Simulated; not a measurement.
## Which settings matter for the resistivity of TePt (R-3m)

One setting at a time: how far do λ and ρ(300 K) of TePt (R-3m) move? The first relaxation steps of the session are not shown, so no cell shown is the starting entry, unless a step says so.

Main program and level: unnamed code; DFT PBEsol, scalar-relativistic, plane waves, PAW.

The experiments to compare with:

“Electronic and topological properties of the van der Waals layered superconductor PtTe” (2022, arxiv:2203.06655) reports for PtTe, by low-temperature heat capacity (flux-grown crystals): Sommerfeld coefficient γ (electronic heat capacity coefficient per formula unit, fit 0.63 to …) 3 mJ/(mol K²).

## (1) The cell after earlier relaxation steps

Symmetry: R-3m, No. 166, trigonal system. The conventional cell has a = 3.961 Å, b = 3.961 Å, c = 19.870 Å, α = 90.00°, β = 90.00°, γ = 120.00°. Nearest to Te lie 3 Pt at 2.60 Å. Nearest to Pt lie 3 Te at 2.60 Å and 3 Pt at 2.71 Å. Farther neighbours and most contacts between anions are not listed.

## (2) Tight relaxation

Phonons are second derivatives about the minimum, so the remaining forces must be small: the thresholds are tightened. Earlier relaxation steps are not shown.

input.yaml

```yaml
crystal:
  lattice:
    - [1.9806566647, 1.1435326585, 6.6233866931]
    - [-1.9806566647, 1.1435326585, 6.6233866931]
    - [0.0, -2.2870653171, 6.6233866931]
  atoms:
    - { symbol: Te, position: [0.5984280302, 0.5984280302, 0.5984280302] }
    - { symbol: Te, position: [0.4015719698, 0.4015719698, 0.4015719698] }
    - { symbol: Pt, position: [0.8699391228, 0.8699391228, 0.8699391228] }
    - { symbol: Pt, position: [0.1300608772, 0.1300608772, 0.1300608772] }
kpoints:
  mp_grid: { grid: [9, 9, 9] }
hamiltonian:
  xc: pbesol
scf:
  occupations: { method: methfessel_paxton, width: 0.2 }
output:
  forces: true
  stress: true
  eigenvalues: true
relax:
  adjacent_minimum: "off"
  f_tol: 0.001
  max_steps: 60
  cell: { stress_tol: 0.01 }
```

The run is started by

```console
$ dft run input.yaml --threads 4 --pin off --max-ram 16384MiB --backend cpu --events-out ev --progress --plain --runs-dir out
```

Numbers of over 12 decimals in the logs are rounded to 6 here.

Log:

```text
[the first part of the log is left out]
  E_aug_tail   = -0.000058  (compensation charges beyond the density's cutoff)
  E_ewald      = -7859.527900
  E_core_change = 1.323593  (= ΣΔE_core)
  E_smearing   = 0.001208  (= −TS)
  E_closure    = 0.000000  (closes the sum)
  Σ components = -38572.015670   (vs F -38572.015670, Δ=0.00e0)
--- Forces (eV/Å), atoms counted from 1 ---
  atom   1  Te    -0.00000000    -0.00000000     0.00003051
  atom   2  Te    -0.00000000     0.00000000    -0.00003051
  atom   3  Pt     0.00000000     0.00000000    -0.00013727
  atom   4  Pt     0.00000000    -0.00000000     0.00013727
  max |Σ_I F_I| component: 1.73e-18 eV/Å
--- Stress (GPa, compression-positive) ---
        0.001218       0.000000      -0.000000
        0.000000       0.001218       0.000000
       -0.000000       0.000000      -0.002947
  P = ⅓ Tr σ = -0.0002 GPa (-0.002 kbar)
--- Band table (eV; the first three rows and the last of 85) ---
  k-point 0: bands = ["-83.9100", "-83.8870", "-38.2261", "-38.2261", "-38.0873", "-38.0873", "-38.0474", "-37.9432", "-22.7388", "-22.7388", "-22.7346", "-22.7346", "-22.7114", "-22.7114", "-22.7087", "-22.7087", "-22.7022", "-22.7005", "1.1566", "2.7637", "7.6612", "9.0104", "9.0104", "9.7026", "9.7026", "10.1560", "11.4947", "11.4947", "12.6089", "12.6089", "12.8154", "15.1886", "15.1886", "15.4236", "15.7861", "17.4146", "17.4146", "19.1405", "20.6801", "20.9184", "20.9184"]
  k-point 1: bands = ["-83.9094", "-83.8876", "-38.2281", "-38.2261", "-38.1028", "-38.0855", "-38.0324", "-37.9434", "-22.7388", "-22.7384", "-22.7347", "-22.7341", "-22.7117", "-22.7115", "-22.7089", "-22.7083", "-22.7019", "-22.7001", "1.2853", "2.8062", "7.7949", "9.0366", "9.0814", "9.5289", "9.8662", "10.2027", "11.1570", "11.3044", "12.5851", "12.6233", "12.8780", "14.0826", "15.1227", "15.7137", "16.4013", "16.6847", "17.0736", "19.6762", "20.2682", "20.8645", "21.2556"]
  k-point 2: bands = ["-83.9076", "-83.8893", "-38.2330", "-38.2259", "-38.1273", "-38.0812", "-38.0090", "-37.9444", "-22.7388", "-22.7376", "-22.7352", "-22.7331", "-22.7125", "-22.7117", "-22.7092", "-22.7075", "-22.7012", "-22.6992", "1.6395", "2.9290", "8.0723", "8.8084", "9.1409", "9.5605", "10.1888", "10.3093", "10.9216", "10.9960", "12.4008", "12.5038", "12.7745", "13.0609", "14.4060", "14.9416", "15.8922", "16.3779", "17.6847", "19.1983", "20.0406", "21.1186", "21.9697"]
  k-point 84: bands = ["-83.9094", "-83.8876", "-38.2281", "-38.2261", "-38.1028", "-38.0855", "-38.0324", "-37.9434", "-22.7389", "-22.7385", "-22.7347", "-22.7341", "-22.7121", "-22.7120", "-22.7084", "-22.7079", "-22.7028", "-22.6993", "1.8172", "2.0074", "8.8917", "9.0444", "9.1846", "9.4349", "9.7336", "9.8191", "11.3666", "11.4959", "12.4782", "12.6200", "12.9985", "13.0696", "14.6957", "15.1760", "16.0813", "16.9673", "18.0856", "19.7979", "20.0067", "20.6451", "21.0287"]
--- Relaxed structure (5 steps of the walk, 4 accepted, 1 SCFs on fresh bases) ---
  F+E_penalty+E_count = -38572.01566975 eV   max|allowed force component| = 1.373e-4 eV/Å   (the final SCF, on the basis selected at the relaxed cell)
  cell:  # Å, volume = 90.0496 Å³
    - [1.980433, 1.143404, 6.627818]
    - [-1.980433, 1.143404, 6.627818]
    - [0, -2.286807, 6.627818]
  atoms:
    - { symbol: Te, position: [0.598377, 0.598377, 0.598377] }
    - { symbol: Te, position: [0.401623, 0.401623, 0.401623] }
    - { symbol: Pt, position: [0.869917, 0.869917, 0.869917] }
    - { symbol: Pt, position: [0.130083, 0.130083, 0.130083] }
```

Wall time 27 s (4 threads of Arm Neoverse V1, shared host); peak memory 0.58 GiB.

Little changed from the start: no atom moved by 0.005 Å and no cell edge by 0.1 %.

Numbers from this step:

```
pressure          : -1.71e-4 GPa
volume per atom   : 22.51 Å³/atom
metallic on mesh  : yes
gap on the k-mesh : 0 eV
```

The largest force is now 1.4e-4 eV/Å and the largest stress component 0.0029 GPa, small enough for phonons.

## (3) Electron–phonon run: k mesh 8×8×8

The k mesh carries the ground state and the response; it alone departs from the middle rung (q 2×2×2, k 6×6×6, scattering 8×8×8, Methfessel–Paxton 0.2 eV or Gaussian 0.15 eV for a magnet, default cutoff).

input.yaml

```yaml
crystal:
  lattice:
    - [1.9804332967, 1.1434036969, 6.6278177733]
    - [-1.9804332967, 1.1434036969, 6.6278177733]
    - [0.0, -2.2868073939, 6.6278177733]
  atoms:
    - { symbol: Te, position: [0.59837741, 0.59837741, 0.59837741] }
    - { symbol: Te, position: [0.40162259, 0.40162259, 0.40162259] }
    - { symbol: Pt, position: [0.8699170976, 0.8699170976, 0.8699170976] }
    - { symbol: Pt, position: [0.1300829024, 0.1300829024, 0.1300829024] }
kpoints:
  mp_grid: { grid: [8, 8, 8] }
hamiltonian:
  xc: pbesol
scf:
  occupations: { method: methfessel_paxton, width: 0.2 }
output:
  eigenvalues: true
phonons:
  method: dfpt
  qmesh: [2, 2, 2]
  temperatures: { t_max: 1000, t_step: 50 }
  qpath:
    path:
      - [[0.0, 0.0, 0.0], [0.5, 0.5, 0.5], [0.81349218, 0.18650782, 0.5]]
      - [[0.5, -0.18650782, 0.18650782], [0.5, 0.0, 0.0], [0.0, 0.0, 0.0], [0.34325391, -0.34325391, 0.0]]
      - [[0.65674609, 0.0, 0.34325391], [0.5, 0.0, 0.5], [0.0, 0.0, 0.0]]
    npoints: 10
  electrical_resistivity:
    mesh: [8, 8, 8]
    temperatures: [20.0, 50.0, 80.0, 100.0, 150.0, 200.0, 273.0, 300.0, 400.0, 500.0, 600.0, 800.0]
  superconductivity: { mesh: [8, 8, 8], eliashberg_equations: false }
  electron_occupations: "off"
```

Log:

```text
Warning: phonons: the dynamical matrix that this run interpolates holds no multipole term above the dipole-dipole one, and a site of this crystal is no centre of inversion, so its interpolated transverse optical and acoustic branches and sound speeds can stay off near Gamma, and the density of states and the thermodynamics with them. What a run solves at a wave vector of phonons.qpoints, Gamma apart, where the deck admits one, is free of this, and under fd what a larger phonons.supercell samples
[...]
Crystal: 4 atoms, lattice volume = 90.050 Å³
Basis set: ecut = 420 eV, 1763 PW (Γ), exchange–correlation on 96×96×96 points (8 copies of the dense FFT grid, shifted against one another)
Bands: 41, of which v1, the nominal top of the filled ones, is band 34 counted from 1 (33 counted from 0)
Symmetry: 12 space group operations
k-points: 65 of 512
[...]
SCF iter   1: F=—  HF=-38572.019539 eV  |F-HF|=—  |Δ(HF+E_count)|=         —  Δρ=5.02e-3  dr2=2.08e-2  ethr=1.77e-3  ⟨swp⟩=6.4  Hψ=10443  notcnv=0
[...]
SCF iter   9: F=-38572.014839 eV  HF=-38572.014839 eV  |F-HF|=0.00e0  |Δ(HF+E_count)|=  2.40e-10  S|Δr|=    0.00e0  Δρ=1.02e-7  dr2=9.72e-12  ethr=1.00e-12  ⟨swp⟩=10.1  Hψ=15122  notcnv=0
SCF 1 converged in 9 iterations: F = -38572.014839 eV  dr2 = 9.72e-12
[...]
iter 1 solved again at ethr=1.60e-7 eV; its pass at ethr=3.10e-3 eV (dr2=1.09e-4 eV) is discarded
SCF iter   1: F=—  HF=-38572.014791 eV  |F-HF|=—  |Δ(HF+E_count)|=         —  Δρ=4.51e-7  dr2=1.46e-10  ethr=1.60e-7  ⟨swp⟩=4.0  Hψ=17114  notcnv=0
eigensolver tolerance schedule: the retry pair's looser diagonalisation over-reported the residual by 744194.76 of it (diagonalisation noise at an unbounded share of the residual, at the tolerance the schedule requests for it); recorded, not acted on — ethr = c·dr2/N_el stays at c = 1.0e-1
[...]
SCF iter   2: F=—  HF=-38572.014839 eV  |F-HF|=—  |Δ(HF+E_count)|=   4.82e-5  S|Δr|=    0.00e0  Δρ=6.02e-7  dr2=2.99e-10  ethr=1.00e-12  ⟨swp⟩=4.0  Hψ=7968  notcnv=0
[...]
SCF iter   5: F=-38572.014839 eV  HF=-38572.014839 eV  |F-HF|=0.00e0  |Δ(HF+E_count)|=  7.28e-12  S|Δr|=    0.00e0  Δρ=2.61e-8  dr2=8.00e-13  ethr=1.00e-12  ⟨swp⟩=2.9  Hψ=7190  notcnv=0
SCF 2 converged in 5 iterations: F = -38572.014839 eV  dr2 = 8.00e-13
phonons: the bands overlap, so this run is a metal and interpolates without the dipole-dipole term. If the crystal is really an insulator or semiconductor, its LO-TO splitting is missing
NSCF: frozen V_eff on 65 k-points
[...]
DFPT response loops at q = (0, 0, 0) (fractional): preconditioner auto → Kerker (q_TF=auto, 2.604 Å⁻¹) (partly filled bands, converged f_vac=0.015); β = 1.00, the filter's whole step (`scf.mixing.beta` (0.50) is not read by the response loops under this deck's `scf.mixing.preconditioner`; to damp them name `kerker` or `kerker_dos`, under which they read `scf.mixing.beta`, and type it under 1.00, their step now; both keys bind the ground state too); Broyden in place of MSR1
[...]
SCF iter   1: F=—  HF=-38572.019539 eV  |F-HF|=—  |Δ(HF+E_count)|=         —  Δρ=5.02e-3  dr2=2.08e-2  ethr=1.77e-3  ⟨swp⟩=6.4  Hψ=10443  notcnv=0
[...]
SCF iter   9: F=-38572.014839 eV  HF=-38572.014839 eV  |F-HF|=7.28e-12  |Δ(HF+E_count)|=  2.40e-10  S|Δr|=    0.00e0  Δρ=1.02e-7  dr2=9.77e-12  ethr=1.00e-12  ⟨swp⟩=2.2  Hψ=7337  notcnv=0
SCF 3 converged in 9 iterations: F = -38572.014839 eV  dr2 = 9.77e-12
[...]
SCF converged after 9 iterations
Stability not checked: this state was not tested for a lower state beside it, because cold or Methfessel-Paxton smearing, or corrected tetrahedra, fill the levels in a way that the test cannot read (fill_not_monotonic; see scf.lower_state_search)
Free energy (F): -38572.014839 eV
[...]
Internal energy: -38572.012247 eV  (E = F + TS)
E sigma→0 (E₀):  -38572.014191 eV
Entropy (-TS):   -0.002591 eV (-0.648 meV/atom)
Fermi energy:    14.550992 eV
[...]
--- Band table (eV; the first three rows and the last of 65) ---
  k-point 0: bands = [... 30 lower, 12.8138, 15.1895, 15.1895, 15.4227, 15.7847, 17.4152, 17.4152, 19.1399, ... 3 higher]
  k-point 1: bands = [... 30 lower, 12.8774, 13.9378, 15.1082, 15.6630, 16.2772, 16.7992, 16.9942, 19.7643, ... 3 higher]
  k-point 2: bands = [... 30 lower, 12.7047, 12.9006, 14.0073, 14.8536, 15.7999, 16.2253, 17.8369, 18.9340, ... 3 higher]
  k-point 64: bands = [... 30 lower, 12.8646, 12.9028, 15.7815, 15.7815, 16.4726, 16.4726, 18.0643, 19.0856, ... 3 higher]
--- Phonons (Γ-DFPT): 4 representative perturbations + reference (Σ response iterations 16) ---
  ASR residual: 7.415e-5 → 0.000e0 eV/Å²; symmetrization residual: 3.579e-7 eV/Å²
  ASR residual per site (eV/Å²): 1.07e-5 1.07e-5 7.42e-5 7.42e-5
  Γ frequencies (cm⁻¹): 0.00 0.00 0.00 87.92 87.92 114.20 150.18 159.37 159.37 169.32 178.33 178.33
--- Phonons (arbitrary-q DFPT): 4 irreducible q on the 2×2×2 mesh ---
  q = [0.0000, 0.0000, 0.0000] (star 1, of the zone-centre solve; hermiticity 5.93e-8, symmetrization 6.71e-11): 0.00 0.00 0.00 87.92 87.92 114.20 150.18 159.37 159.37 169.32 178.33 178.33
  q = [0.0000, 0.0000, -0.5000] (star 3, 6 solved perturbations on 150 of 512 k-point pairs; hermiticity 8.70e-6, symmetrization 3.59e-6): 56.10 70.16 80.05 96.39 99.11 103.28 149.89 160.79 160.95 173.05 181.03 182.29
  q = [0.0000, -0.5000, -0.5000] (star 3, 4 solved perturbations in 820 linear systems a pass and spin channel, the states on 260 of 512 k-point pairs; hermiticity 5.02e-6, symmetrization 2.87e-6): 53.87 60.24 80.25 97.84 98.40 108.91 158.46 161.73 162.05 169.35 181.39 182.40
[...]
sum rule: each row above includes the acoustic sum rule's correction from the zone centre's row sums; it moved no ω² by more than (0.32 cm⁻¹)²
  mesh force constants: q→R imaginary residual 0.00e0; ASR residual 7.415e-5 → 0.000e0 eV/Å²; symmetrization residual 1.421e-14 eV/Å²
  interpolated dispersion: 73 rows × 12 modes
  density of states and harmonic sums: on the 18×18×18 q-mesh, interpolated from the force constants of a 2×2×2 supercell (no non-analytic term)
  largest difference from the sums on the solved wave vectors: F 8.62e-2 eV, S 1.18e-4 and C_V 3.23e-5 eV/K
  zero-point energy: 0.091892 eV/cell   skipped modes (ω ≤ 0): 3   left out of the sums: 4.29e-5 of the cell's modes: C_V's classical limit lies that fraction below 3 k_B per atom; for a crystal, a wire or a layer, F and S can be off by more, and a phonons.interpolated_qmesh denser along its periods is the remedy for the sampling
--- Electrical resistivity: potentials and phonons of a 2×2×2 supercell ---
  scattering by harmonic phonons alone, with no dipole-dipole term; scattering by other electrons, impurities, surfaces and spin disorder is left out, and so is spin–orbit coupling
  the resistivity is that of a variational response, whose dependence on the energy is improved iteratively
  at the Fermi level of each mesh (of a tensor a third of its trace):
           mesh   spin    states/(eV spin)  plasma energy (eV)         λ      λ_tr    ħω_log (meV)
          8×8×8                     0.9329              6.1856    0.3842    0.3719          10.700
          4×4×4                     0.9160              5.5789    0.3651    0.3541          10.726
  resistivity on the deck's mesh, µΩ·cm:
     T (K)       trace/3  mesh converged            xx            yy            zz    lowest order   relaxation time
     20.00     8.0792e-2              no     6.0479e-2     6.0480e-2     1.2142e-1       1.1661e-1         9.1556e-2
     50.00      1.0232e0              no     7.9978e-1     7.9978e-1      1.4700e0        1.1408e0          1.0721e0
     80.00      2.3933e0              no      1.8845e0      1.8845e0      3.4110e0        2.5120e0          2.4692e0
    100.00      3.3339e0              no      2.6317e0      2.6317e0      4.7382e0        3.4422e0          3.4227e0
    150.00      5.6134e0              no      4.4437e0      4.4437e0      7.9528e0        5.7113e0          5.7321e0
    200.00      7.8060e0              no      6.1857e0      6.1857e0      1.1047e1        7.9127e0          7.9560e0
    273.00      1.0929e1              no      8.6660e0      8.6660e0      1.5456e1        1.1062e1          1.1127e1
    300.00      1.2072e1              no      9.5730e0      9.5730e0      1.7070e1        1.2216e1          1.2287e1
    400.00      1.6271e1              no      1.2907e1      1.2907e1      2.2999e1        1.6462e1          1.6554e1
    500.00      2.0444e1              no      1.6222e1      1.6222e1      2.8888e1        2.0686e1          2.0795e1
    600.00      2.4609e1              no      1.9534e1      1.9534e1      3.4759e1        2.4906e1          2.5027e1
    800.00      3.2952e1              no      2.6182e1      2.6182e1      4.6492e1        3.3373e1          3.3507e1
  mean free path at 20 K (of a tensor a third of its trace): 1820 nm by what each carries, 1516 by the Fermi surface alone
  Hall coefficient in a weak field at 20 K (a third of the trace): 1.455e-10 m³/C (how far it moves between the two finest meshes is not known); by each state's relaxation time: 1.504e-10 m³/C; by a constant relaxation time: 1.360e-10 m³/C
[...]
the resistivity times a path that all electrons share, by the Fermi surface of the deck's mesh alone (a third of the trace): 1.160e-15 Ω·m²
  not converged in the mesh (λ; λ_tr; the resistivity at 20 K by 21.57 %; the resistivity at 50 K by 26.84 %; the resistivity at 80 K by 27.93 %; the resistivity at 100 K by 28.19 %; the resistivity at 150 K by 28.38 %; the resistivity at 200 K by 28.37 %; the resistivity at 273 K by 28.28 %; the resistivity at 300 K by 28.24 %; the resistivity at 400 K by 28.15 %; the resistivity at 500 K by 28.11 %; the resistivity [...]
  vibrations of 8 cells: unjudged by the run; compare a larger repeat
  the changes of the potential over all sites missed a rigid shift's by 0.00 % (the site terms' by 0.07 %)
  between the force constants' wavevectors the phonons are obtained by Fourier interpolation alone: phonons.electron_occupations is off
--- Superconductivity: potentials and phonons of a 2×2×2 supercell ---
  pairing by harmonic phonons, in the closed forms alone; spin fluctuations are left out, and so is spin–orbit coupling
           mesh         λ    ħω_log (meV)  μ* declared at (meV)
          8×8×8    0.3842          10.700               13.323
          4×4×4    0.3651          10.726               13.317
  λ by the species' shares of the modes' patterns: Te 0.1830, Pt 0.2012
  transition temperature on the deck's mesh (K), isotropic and anisotropic, restricted to the Fermi surface (FSR) and over the full bandwidth (FBW), and the last with the density of states resolved in a narrower window:
        μ*   McMillan   Allen–Dynes      iso. FSR      iso. FBW    aniso. FSR    aniso. FBW  narrow window
      0.08      0.664         0.675             -             -             -             -              -
      0.10      0.411         0.417             -             -             -             -              -
      0.12      0.230         0.233             -             -             -             -              -
      0.13      0.164         0.166             -             -             -             -              -
      0.14      0.112         0.114             -             -             -             -              -
      0.16      0.045         0.046             -             -             -             -              -
      0.20      0.003         0.003             -             -             -             -              -
  not judged without the Eliashberg equations: between neighbouring meshes, the two finest first, λ moves by 4.97 %
  vibrations of 8 cells: unjudged by the run; compare a larger repeat
[...]
```

Wall time 12 min (4 threads); peak memory 2.6 GiB; 46 min of CPU time.

Numbers from this step:

- zero point energy: 0.09189 eV/cell
- share of imaginary modes in the plain interpolation between solved wavevectors: 0
- highest frequency, solved or plainly interpolated: 183.4 cm⁻¹
- Debye temperature (second moment): 246 K
- resistivity at 300 K: 12.07 μΩ cm, mean of the axes
- coupling constant λ: 0.3842
- density of states at the Fermi level: 0.9329 states/eV a spin and cell
- log mean phonon energy ħω_log: 10.7 meV
- transport coupling constant λ_tr: 0.3574, 0.3574, 0.401 (xx, yy, zz)
- Drude plasma energy: 6.604, 6.604, 5.25 eV (xx, yy, zz)
- resistivity times mean free path: 10.13, 10.13, 14.53 × 10⁻¹⁶ Ω m² (xx, yy, zz)
- second-moment phonon energy ħω₂: 13.32 meV

Solved on the 2×2×2 mesh alone; all other wavevectors are interpolated. The phonon branches at the labelled points (cm⁻¹):

```
     point  branch 1  branch 2  branch 3  branch 4  branch 9  branch 10  branch 11  branch 12
         Γ         0         0         0        88       159        169        178        178
   halfway        19        19        27        88       158        168        180        180
         T        27        27        40        89       156        167        181        181
   halfway        44        60        66        93       166        169        177        181
        H2        67        75        80        97       166        176        178        180
jump to H0        67        75        80        97       166        176        178        180
   halfway        66        71        83        93       168        172        177        183
         L        56        70        80        96       161        173        181        182
   halfway        44        45        71        88       159        172        179        179
         Γ         0         0         0        88       159        169        178        178
   halfway        49        63        70        90       166        169        177        182
        S0        68        75        80        97       166        175        179        180
jump to S2        68        75        80        97       166        175        179        180
   halfway        63        65        81        95       167        172        178        183
         F        54        60        80        98       162        169        181        182
   halfway        45        46        72        90       160        172        179        180
         Γ         0         0         0        88       159        169        178        178
```

[end of part 1 of 8]

[Logs are printed without paths, hosts, clocks, repeated set-up lines and the standing remarks that a program may print on its own settings, such as how far it seeks lower states.]

[Hosts, paths, dates, database ids (printed as entryN), source tags and the programs' standing remarks are cut or masked in the printed files.]
